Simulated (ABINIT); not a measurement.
Two runs on Diamond (Fd-3m, 2 atoms a cell).

The structure is cubic, space group Fd-3m (No. 227). The conventional cell has a = 3.567 Å, b = 3.567 Å, c = 3.567 Å, α = 90.00°, β = 90.00°, γ = 90.00°. C has 4 C at 1.54 Å nearest.

```xyz
2
Lattice="0.0000 1.7834 1.7834 1.7834 0.0000 1.7834 1.7834 1.7834 0.0000" Properties=species:S:1:pos:R:3 pbc="T T T"
C     0.0000    0.0000    0.0000
C     0.8917    0.8917    0.8917
```

The cell and positions come from the Crystallography Open Database and are kept as given unless a step says otherwise.

The first (ABINIT, G0W0 on LDA, norm-conserving files, 6×6×6 mesh, 58 bands, screening to 244.9 eV, Godby-Needs plasmon pole) moved the gap on the mesh from 4.16 eV to 5.65 eV.

Q: What gap does the second give (ABINIT, evGW on LDA, norm-conserving files, 6×6×6 mesh, 58 bands, screening to 244.9 eV, Godby-Needs plasmon pole, carried to self-consistency)?

6.09 eV, that is +0.43 eV from the first. Updating W too weakens the screening and widens the gap further.

The 6×6×6 mesh is coarse for this cell, which bears on the long-range parts of exchange and screening.

In the updated screening the q = 0 part is built from Kohn-Sham bands under a rigid shift, the other q from the quasiparticle levels.

Wall times in the study that this comes from, which may hold more runs than are used here (ABINIT, LDA, C, 2 atoms, cutoff 37 Ha), all on 4 MPI ranks of Arm Neoverse V1, shared host:

| run | k-mesh | bands | screening cutoff | frequencies | runs | wall time |
| --- | --- | --- | --- | --- | --- | --- |
| SCF | 10×10×10 | – | – | – | 1 | 3.6 s |
| states at fixed density | 6×6×6 | 66 | – | – | 1 | 4.5 s |
| screening | 6×6×6 | 58 | 9 Ha | plasmon pole | 1 | 10 s |
| G0W0 self-energy | 6×6×6 | 58 | 9 Ha | plasmon pole | 1 | 6.9 s |
| screening, one cycle | 6×6×6 | 58 | 9 Ha | plasmon pole | 6 | 1.7 to 10 s each |
| evGW self-energy, one cycle | 6×6×6 | 58 | 9 Ha | plasmon pole | 3 | 1.7 min each |

Each time is that of one step. Some steps read the files of earlier runs, which need not all be listed here.

[Paths, hosts, dates, memory and timing lines, banners, echoed tables and standing remarks are left out of the program output.]

[Logs are printed without paths, hosts, clocks, repeated set-up lines and the standing remarks that a program may print on its own settings, such as how far it seeks lower states.]

[Runs of the session that timed out or met a known fault of the program may be left out.]

[Hosts, paths, dates, database ids (printed as entryN), source tags and the programs' standing remarks are cut or masked in the printed files.]

[G0W0 gaps are taken among the corrected bands and points alone; a level outside them can change the order at an edge.]

[Where the unnamed code stands beside ABINIT at settings called matched, ABINIT's density can come from a denser mesh and the files from another edition; pairs whose starting gaps differed by over 0.03 eV were left out, so agreement reads better than it is.]
